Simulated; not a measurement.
# CdTe (F-43m): G0W0 on DFT+U starts

How do the start's gap and the G0W0 gap of CdTe (F-43m) follow the U on Cd d?

Main program and level: unnamed code; G0W0 on a series of starts, plane waves, PAW.

**Experimental background.**

- Gap 1.32 ± 0.02 eV: direct optical gap from Tauc analysis, 2.5 h deposition; UV-vis diffuse reflectance; film (electrodeposited 2.5 h on FTO, nearly stoichiometric) (“Electrodeposition of CdTe Thin Films for Solar Energy Water Splitting”, 2020, pmc:7177234).

- Gap 1.592 eV: near-band-edge L1 bound-exciton energy extrapolated to 0 K (Varshni), slightly below the true gap; temperature-dependent photoluminescence; 0 K; bulk crystal (vertical Bridgman single crystal) (“Photoluminescence characteristics of Cd1-xMnxTe single crystals grown by the vertical Bridgman method”, 2012, pmc:3275455).

- Gap 1.48 ± 0.02 eV: direct optical gap from Tauc analysis, 1.5 h deposition; UV-vis diffuse reflectance; film (electrodeposited 1.5 h on FTO, Te-rich) (“Electrodeposition of CdTe Thin Films for Solar Energy Water Splitting”, 2020, pmc:7177234).

Report form: the programs' logs are mostly left out.

**1. Starting point**

The structure is cubic, space group F-43m (No. 216). Conventional cell: a = 6.480 Å, b = 6.480 Å, c = 6.480 Å, α = 90.00°, β = 90.00°, γ = 90.00°. Nearest to Cd lie 4 Te at 2.81 Å. Te has 4 Cd at 2.81 Å nearest. Farther neighbours and most contacts between anions are not listed.

Coordinates:

```cif
data_structure
_symmetry_space_group_name_H-M 'F-43m'
_symmetry_Int_Tables_number 216
_cell_length_a 6.4800
_cell_length_b 6.4800
_cell_length_c 6.4800
_cell_angle_alpha 90.000
_cell_angle_beta 90.000
_cell_angle_gamma 90.000
_cell_volume 272.10
loop_
_atom_site_label
_atom_site_type_symbol
_atom_site_symmetry_multiplicity
_atom_site_Wyckoff_symbol
_atom_site_fract_x
_atom_site_fract_y
_atom_site_fract_z
_atom_site_occupancy
Cd1 Cd 4 a 0.00000 0.00000 0.00000 1
Te1 Te 4 d 0.25000 0.25000 0.75000 1
```

The cell and positions come from the Crystallography Open Database and are kept as given unless a step says otherwise. Spin-orbit coupling is left out unless a step names it.

**2. Start PBE**

Now the one-shot GW correction: screening in the RPA, then the self-energy of the levels asked for. This step takes PAW set soft_1 files.

This step: G0W0 on PBE, plane waves, PAW; PAW set soft_1.

Input file input.yaml:

```yaml
crystal:
  lattice:
    - [0.0, 3.24, 3.24]
    - [3.24, 0.0, 3.24]
    - [3.24, 3.24, 0.0]
  atoms:
    - { symbol: Cd, position: [0.0, 0.0, 0.0] }
    - { symbol: Te, position: [0.25, 0.25, 0.25] }
kpoints:
  mp_grid: { grid: [6, 6, 6] }
hamiltonian:
  xc: pbe
  pseudopotentials: { kind: paw, paw: { folder: soft_1 } }
scf:
  occupations: { method: fixed }
gw:
  n_empty_bands: 283
  ecut_chi: 150.0
  qp_bands: [v2, c2]
  qp_kpoints: band_edges
  screening: { model: contour_deformation }
```

Command:

```bash
$ dft run input.yaml --threads 3 --pin off --max-ram 92160MiB --backend cuda --events-out ev --progress --plain --runs-dir out --devices 1 --max-vram 13GiB
```

Wall time 25 s (1 × NVIDIA H100 80GB HBM3 (shared by 6 runs) with 3 threads of AMD EPYC 7R13 (Zen 3), shared host); peak memory 1.5 GiB.

This step gave:

* bands summed: 301
* RPA ε∞ on this mesh (eigenvalues): 12.91, 12.91, 12.91
* plane waves in the screening matrix: 283
* q-points in the mesh: 216
* G0W0 gap on the mesh: 1.414 eV
* k of the valence top: 0, 0, 0
* k of the conduction bottom: 0, 0, 0
* starting gap on the mesh: 0.7707 eV
* Z at the valence top: 0.7470
* Z at the conduction bottom: 0.7722
* least direct G0W0 gap on the computed points: 1.414 eV

The gap on the mesh goes from 0.77 eV to 1.41 eV, a correction of +0.64 eV. The program marks an edge row as in doubt. Between the two edge states, bare exchange in place of the xc potential would open the gap by 5.52 eV, and correlation takes back 4.88 eV.

**3. Start PBE+U(Cd-d,2)**

A Hubbard term shifts the chosen shell in the start, and with it the screening and the orbitals.

This step: G0W0 on PBE+U, plane waves, PAW; PAW set soft_1.

input.yaml, as its differences from that of step 2:

```diff
@@ -12,2 +12,5 @@
   xc: pbe
+  hubbard:
+    projectors: ortho-atomic
+    sites: [{ species: Cd, l: d, u_eff: 2.0 }]
   pseudopotentials: { kind: paw, paw: { folder: soft_1 } }
```

It took 27 s on 1 × NVIDIA H100 80GB HBM3 (shared by 6 runs) with 3 threads; peak memory 1.5 GiB; 35 s of CPU time.

Numbers from this step:

```
bands summed                                 : 301
RPA ε∞ on this mesh (eigenvalues)            : 12.13, 12.13, 12.13
plane waves in the screening matrix          : 283
q-points in the mesh                         : 216
G0W0 gap on the mesh                         : 1.455 eV
k of the valence top                         : 0, 0, 0
k of the conduction bottom                   : 0, 0, 0
starting gap on the mesh                     : 0.8131 eV
Z at the valence top                         : 0.7495
Z at the conduction bottom                   : 0.7753
least direct G0W0 gap on the computed points : 1.455 eV
```

Against the run with 6×6×6 mesh, 283 empty bands, screening to 150 eV, PAW set soft_1 files on PBE, the gap moves by +0.04 eV, while the start moved by +0.04 eV.

**4. Start PBE+U(Cd-d,5)**

input.yaml, as its differences from that of step 3:

```diff
@@ -14,3 +14,3 @@
     projectors: ortho-atomic
-    sites: [{ species: Cd, l: d, u_eff: 2.0 }]
+    sites: [{ species: Cd, l: d, u_eff: 5.0 }]
   pseudopotentials: { kind: paw, paw: { folder: soft_1 } }
```

Run time: 48 s. Hardware: 1 × NVIDIA H100 80GB HBM3 (shared by 6 runs) with 3 threads; peak memory 1.5 GiB; 73 s of CPU time.

Numbers from this step:

```yaml
bands_summed: 301
rpa_eps_infinity_on_this_mesh_eigenvalues: 11.35, 11.35, 11.35
plane_waves_in_the_screening_matrix: 283
g0w0_gap_on_the_mesh: 1.511 eV
k_of_the_valence_top: 0, 0, 0
k_of_the_conduction_bottom: 0, 0, 0
starting_gap_on_the_mesh: 0.8634 eV
least_direct_g0w0_gap_on_the_computed_points: 1.511 eV
```

Against the run with 6×6×6 mesh, 283 empty bands, screening to 150 eV, PAW set soft_1 files on PBE+U(Cd-d,2), the gap moves by +0.06 eV, while the start moved by +0.05 eV.

**5. Start PBE+U(Cd-d,8)**

input.yaml, as its differences from that of step 4:

```diff
@@ -14,3 +14,3 @@
     projectors: ortho-atomic
-    sites: [{ species: Cd, l: d, u_eff: 5.0 }]
+    sites: [{ species: Cd, l: d, u_eff: 8.0 }]
   pseudopotentials: { kind: paw, paw: { folder: soft_1 } }
```

It took 37 s on 1 × NVIDIA H100 80GB HBM3 (shared by 6 runs) with 3 threads; peak memory 1.5 GiB; 59 s of CPU time.

Numbers from this step:

```yaml
bands_summed: 301
rpa_eps_infinity_on_this_mesh_eigenvalues: 10.83, 10.83, 10.83
plane_waves_in_the_screening_matrix: 283
g0w0_gap_on_the_mesh: 1.560 eV
k_of_the_valence_top: 0, 0, 0
k_of_the_conduction_bottom: 0, 0, 0
starting_gap_on_the_mesh: 0.9024 eV
least_direct_g0w0_gap_on_the_computed_points: 1.560 eV
```

Against the run with 6×6×6 mesh, 283 empty bands, screening to 150 eV, PAW set soft_1 files on PBE+U(Cd-d,5), the gap moves by +0.05 eV, while the start moved by +0.04 eV.

**6. The series**

All with 6×6×6 mesh, 283 empty bands, screening to 150 eV, PAW set soft_1 files. Times are wall times on 1 × NVIDIA H100 80GB HBM3 (shared by 6 runs) with 3 threads of AMD EPYC 7R13 (Zen 3), shared host, good to a factor of about two.

```tsv
U on Cd d (eV)	starting gap (eV)	G0W0 gap (eV)	shift (eV)	mean RPA ε∞	time
0	0.77	1.41	+0.64	12.91	25 s
2	0.81	1.46	+0.64	12.13	27 s
5	0.86	1.51	+0.65	11.35	48 s
8	0.90	1.56	+0.66	10.83	37 s
```

**7. Outcome**

```yaml
pbe: start 0.77 eV, G0W0 1.41 eV
pbe_u_cd_d_2: start 0.81 eV, G0W0 1.46 eV
pbe_u_cd_d_5: start 0.86 eV, G0W0 1.51 eV
pbe_u_cd_d_8: start 0.90 eV, G0W0 1.56 eV
known_limits: not at the basis limit; no spin-orbit coupling
```

From 0 to 8 eV the starting gap changes by +0.13 eV and the G0W0 gap by +0.15 eV, while the mean ε∞ goes from 12.91 to 10.83. The correction stays positive over the whole series, so no start here reproduces itself. Against experiment, by G0W0@PBE: the direct gap of 1.41 eV lies +0.09 eV from the measured 1.32 ± 0.02 eV (direct, 2020); the direct gap of 1.41 eV lies −0.18 eV from the measured 1.592 eV (exciton, 0 K, 2012); the direct gap of 1.41 eV lies −0.07 eV from the measured 1.48 ± 0.02 eV (direct, 2020). An exciton line or allowed optical edge lies below the quasiparticle gap by the binding energy; a forbidden edge can push the onset above it. The fundamental gap at the top of the series is 1.56 eV. These are gaps on a coarse mesh. The calculation has static nuclei and no excitons; a measured gap holds zero-point and thermal motion, which mostly lowers it. With atoms this heavy the missing spin-orbit coupling can matter too. Bands and cutoff are finite, so the gap is not at the basis limit. The miss can reach some tenths of an eV and take either sign; the mesh is an error of its own. The program marks a band-edge row as in doubt, so the gap is less sure than its digits.

[Paths, hosts, dates, memory and timing lines, banners, echoed tables and standing remarks are left out of the program output.]

[Logs are printed without paths, hosts, clocks, repeated set-up lines and the standing remarks that a program may print on its own settings, such as how far it seeks lower states.]

[Runs of the session that timed out or met a known fault of the program may be left out.]

[Cells called generated may have been cut or substituted from an entry of the Crystallography Open Database or the Materials Project.]

[Hosts, paths, dates, database ids (printed as entryN), source tags and the programs' standing remarks are cut or masked in the printed files.]
